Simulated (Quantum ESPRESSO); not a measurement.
## RbMnF3: two couplings from three orders, and a test

Aim: get Heisenberg couplings of RbMnF3 from the energies of collinear orders, with pencil and paper, and test them on an order left out of the fit.

Program: Quantum ESPRESSO 7.5. Level of theory: PBE with U = 4 eV on Mn d (ortho-atomic projectors); plane waves with GBRV 1.5 PBE potentials, no spin-orbit coupling. Results are calculated unless marked as measured.

Experimental background.

For RbMnF3, cubic perovskite (literature value for the cubic antiferromagnet), “Incipient geometric lattice instability of cubic fluoroperovskites” (2021, arxiv:2110.13026) quotes earlier work: ordering temperature (Neel temperature) 83.5 K.

## 1. Starting point

It takes space group Pm-3m (No. 221, cubic). The conventional cell has a = 4.232 Å, b = 4.232 Å, c = 4.232 Å, α = 90.00°, β = 90.00°, γ = 90.00°. Nearest to Rb lie 12 F at 2.99 Å. Nearest to Mn lie 6 F at 2.12 Å. F has 2 Mn at 2.12 Å and 4 Rb at 2.99 Å nearest. Farther neighbours and most contacts between anions are not listed.

Coordinates:

```cif
data_structure
_symmetry_space_group_name_H-M 'Pm-3m'
_symmetry_Int_Tables_number 221
_cell_length_a 4.2325
_cell_length_b 4.2325
_cell_length_c 4.2325
_cell_angle_alpha 90.000
_cell_angle_beta 90.000
_cell_angle_gamma 90.000
_cell_volume 75.82
loop_
_atom_site_label
_atom_site_type_symbol
_atom_site_symmetry_multiplicity
_atom_site_Wyckoff_symbol
_atom_site_fract_x
_atom_site_fract_y
_atom_site_fract_z
_atom_site_occupancy
Rb1 Rb 1 a 0.00000 0.00000 0.00000 1
Mn1 Mn 1 b 0.50000 0.50000 0.50000 1
F1 F 3 c 0.50000 0.00000 0.50000 1
```

The cell comes from Materials Project 2023-11-01, a database of computed structures, and need not be the stable phase.

## 2. The parallel order

All energies count from this run.

pw.in reads:

```
&CONTROL
  calculation = 'scf'
  prefix = 'pwscf'
  outdir = './tmp'
  pseudo_dir = './pseudo'
  disk_io = 'nowf'
/
&SYSTEM
  ibrav = 0
  celldm(1) = 8
  nat = 5
  ntyp = 3
  ecutwfc = 40
  ecutrho = 280
  nbnd = 34
  occupations = 'smearing'
  smearing = 'fd'
  degauss = 0.00367493
  nspin = 2
  starting_magnetization(1) = 0
  starting_magnetization(2) = 0.3
  starting_magnetization(3) = 0
/
&ELECTRONS
  conv_thr = 1d-08
  electron_maxstep = 150
  mixing_beta = 0.3
/
ATOMIC_SPECIES
Rb     85.4678 rb_pbe_v1.uspp.F.UPF
Mn     54.9380 mn_pbe_v1.5.uspp.F.UPF
F      18.9984 f_pbe_v1.4.uspp.F.UPF
CELL_PARAMETERS alat
   0.9997766468386    0.0000000000000    0.0000000000000
   0.0000000000000    0.9997766468386    0.0000000000000
   0.0000000000000    0.0000000000000    0.9997766468386
ATOMIC_POSITIONS crystal
Rb      0.0000000000    0.0000000000    0.0000000000
Mn      0.5000000000    0.5000000000    0.5000000000
F       0.5000000000    0.0000000000    0.5000000000
F       0.5000000000    0.5000000000    0.0000000000
F       0.0000000000    0.5000000000    0.5000000000
K_POINTS automatic
6 6 6 0 0 0
HUBBARD {ortho-atomic}
U Mn-3d 4.0000
```

Launch:

```
> OMP_NUM_THREADS=1 mpirun -n 4 pw.x -nk 4 -in pw.in > pw.out
```

The log of the run:

```text
Program PWSCF v.7.5 starts
     [... lines left out ...]
     number of atoms/cell      =            5
     [... lines left out ...]
     number of electrons       =        45.00
     number of Kohn-Sham states=           34
     kinetic-energy cutoff     =      40.0000  Ry
     charge density cutoff     =     280.0000  Ry
     scf convergence threshold =      1.0E-08
     [... lines left out ...]
     48 Sym. Ops., with inversion, found
     [... lines left out ...]
     number of k points=    20  Fermi-Dirac smearing, width (Ry)=  0.0037
     [... lines left out ...]
     iteration # 11     ecut=    40.00 Ry     beta= 0.30
     [... lines left out ...]
     Magnetic moment per site  (integrated on atomic sphere of radius R)
     atom   1 (R=0.292)  charge=  7.3516  magn=  0.0006
     atom   2 (R=0.206)  charge= 12.3646  magn=  4.2523
     atom   3 (R=0.206)  charge=  6.7263  magn=  0.0523
     atom   4 (R=0.206)  charge=  6.7263  magn=  0.0523
     atom   5 (R=0.206)  charge=  6.7263  magn=  0.0523
     [... lines left out ...]
     Tr[ns(  2)] (up, down, total) =   4.98398  0.20272  5.18670
     [... lines left out ...]
     the Fermi energy is     8.0708 ev
!    total energy              =    -410.64682377 Ry
     estimated scf accuracy    <          1.3E-09 Ry
     smearing contrib. (-TS)   =      -0.00000000 Ry
     [... lines left out ...]
     total magnetization       =     5.00 Bohr mag/cell
     absolute magnetization    =     5.01 Bohr mag/cell
     convergence has been achieved in  11 iterations
   JOB DONE.
```

Elapsed: 9.9 s, on 4 MPI ranks of Intel Xeon 6975P-C (Granite Rapids), shared host; peak memory 0.5 GiB; 39 s of CPU time.

Spin moment in the atom's sphere by atom:

```
atom  spin moment in the atom's sphere (μB)
 Rb1                                   0.00
 Mn2                                   4.25
  F3                                   0.05
  F4                                   0.05
  F5                                   0.05
```

Numbers from this step:

| Item | Value |
| --- | --- |
| smearing term TS | 5.01e-14 eV |
| magnetization | 5 μB |
| absolute magnetization | 5.007 μB |
| final state | ferromagnetic |

## 3. The orders used for the fit

The other orders were run with the same settings, on meshes that hold the same points. Free energies are divided by the number of Mn atoms; q is in fractions of the reciprocal vectors of the first run's cell.

```
              order  atoms   mesh  free energy (eV)   eV per Mn  largest moment (μB)
                F +      5  6×6×6        -5587.1347  -5587.1347                 4.25
  AF q=(0,0,1/2) +-     10  6×6×3       -11174.2885  -5587.1442                 4.25
AF q=(0,1/2,1/2) +-     10  6×3×6       -11174.3057  -5587.1528                 4.24
```

## 4. Counting neighbours

With E = −Σ J e_i·e_j over ordered pairs of unit vectors, turning a neighbour from parallel to opposed costs 2J a Mn atom. So an order lies 2 Σ n J over the parallel one, n being the opposed neighbours in each shell.

```
shell  distance (Å)  neighbours  opposed in AF q=(0,0,1/2) +-  opposed in AF q=(0,1/2,1/2) +-  opposed in AF q=(1/2,1/2,1/2) +-
   J1          4.23           6                             2                               4                                 6
   J2          5.99          12                             8                               8                                 0
   J3          7.33           8                             8                               0                                 8
```

Only J1 and J2 are kept.

## 5. Solving

```
2 × 2 × J1 + 2 × 8 × J2 = -9.6 meV    (AF q=(0,0,1/2) +-)
2 × 4 × J1 + 2 × 8 × J2 = -18.2 meV    (AF q=(0,1/2,1/2) +-)
J1 = -2.15 meV
J2 = -0.06 meV
```

## 6. The test

The couplings now give the orders that were left out:

```
2 × 6 × (-2.15) = -25.8 meV    (AF q=(1/2,1/2,1/2) +-)
```

The runs themselves:

```
                order  atoms   mesh  free energy (eV)   eV per Mn  largest moment (μB)  over the parallel order (meV)  foretold (meV)
AF q=(1/2,1/2,1/2) +-     10  3×6×6       -11174.3214  -5587.1607                 4.23                          -26.0           -25.8
```

## 7. Mean-field temperature

```
gain of AF q=(1/2,1/2,1/2) +- over disorder = (6 − 2 × 6) × (-2.15) + (12 − 2 × 0) × (-0.06) = 12.2 meV
T = 2 × 12.2 / (3 × 0.08617) = 94 K
```

## 8. What came out

| Quantity | Value |
| --- | --- |
| J1 (Mn–Mn at 4.23 Å) | -2.15 meV |
| J2 (Mn–Mn at 5.99 Å) | -0.06 meV |
| largest miss on the orders left out | 0.20 meV |
| mean-field ordering temperature | 94 K |

The model misses the order left out by 0.20 meV, 0.77 % of the largest energy difference, so it holds on this test. The largest moment changes by 0.46 % between the orders. Shells that were dropped are folded into the couplings or show in the miss. Mean field overstates the temperature of the model, and classical spins understate it for small quantum spins, by up to the factor (S+1)/S.

Comparison with the measured values:

| quantity | measured | mean field |
| --- | --- | --- |
| ordering temperature (K) | 83.5 | 94 (+12.9 %) |

Measured values from arxiv:2110.13026 (2021).

How well it matches: The ordering temperature is off by +12.9 %: fair agreement. Mean-field temperatures run high for given couplings and spin length. No cell relaxation is part of this session.

[Logs and program files are shortened in this print: banners, set-up blocks, solver, clock and traceback lines can be left out without a mark of their own.]

[Logs are printed without paths, hosts, clocks, repeated set-up lines and the standing remarks that a program may print on its own settings, such as how far it seeks lower states.]

[Hosts, paths, dates, database ids (printed as entryN), source tags and the programs' standing remarks are cut or masked in the printed files.]

[Where a cell is said to come from a database of computed structures, the database is the Materials Project.]
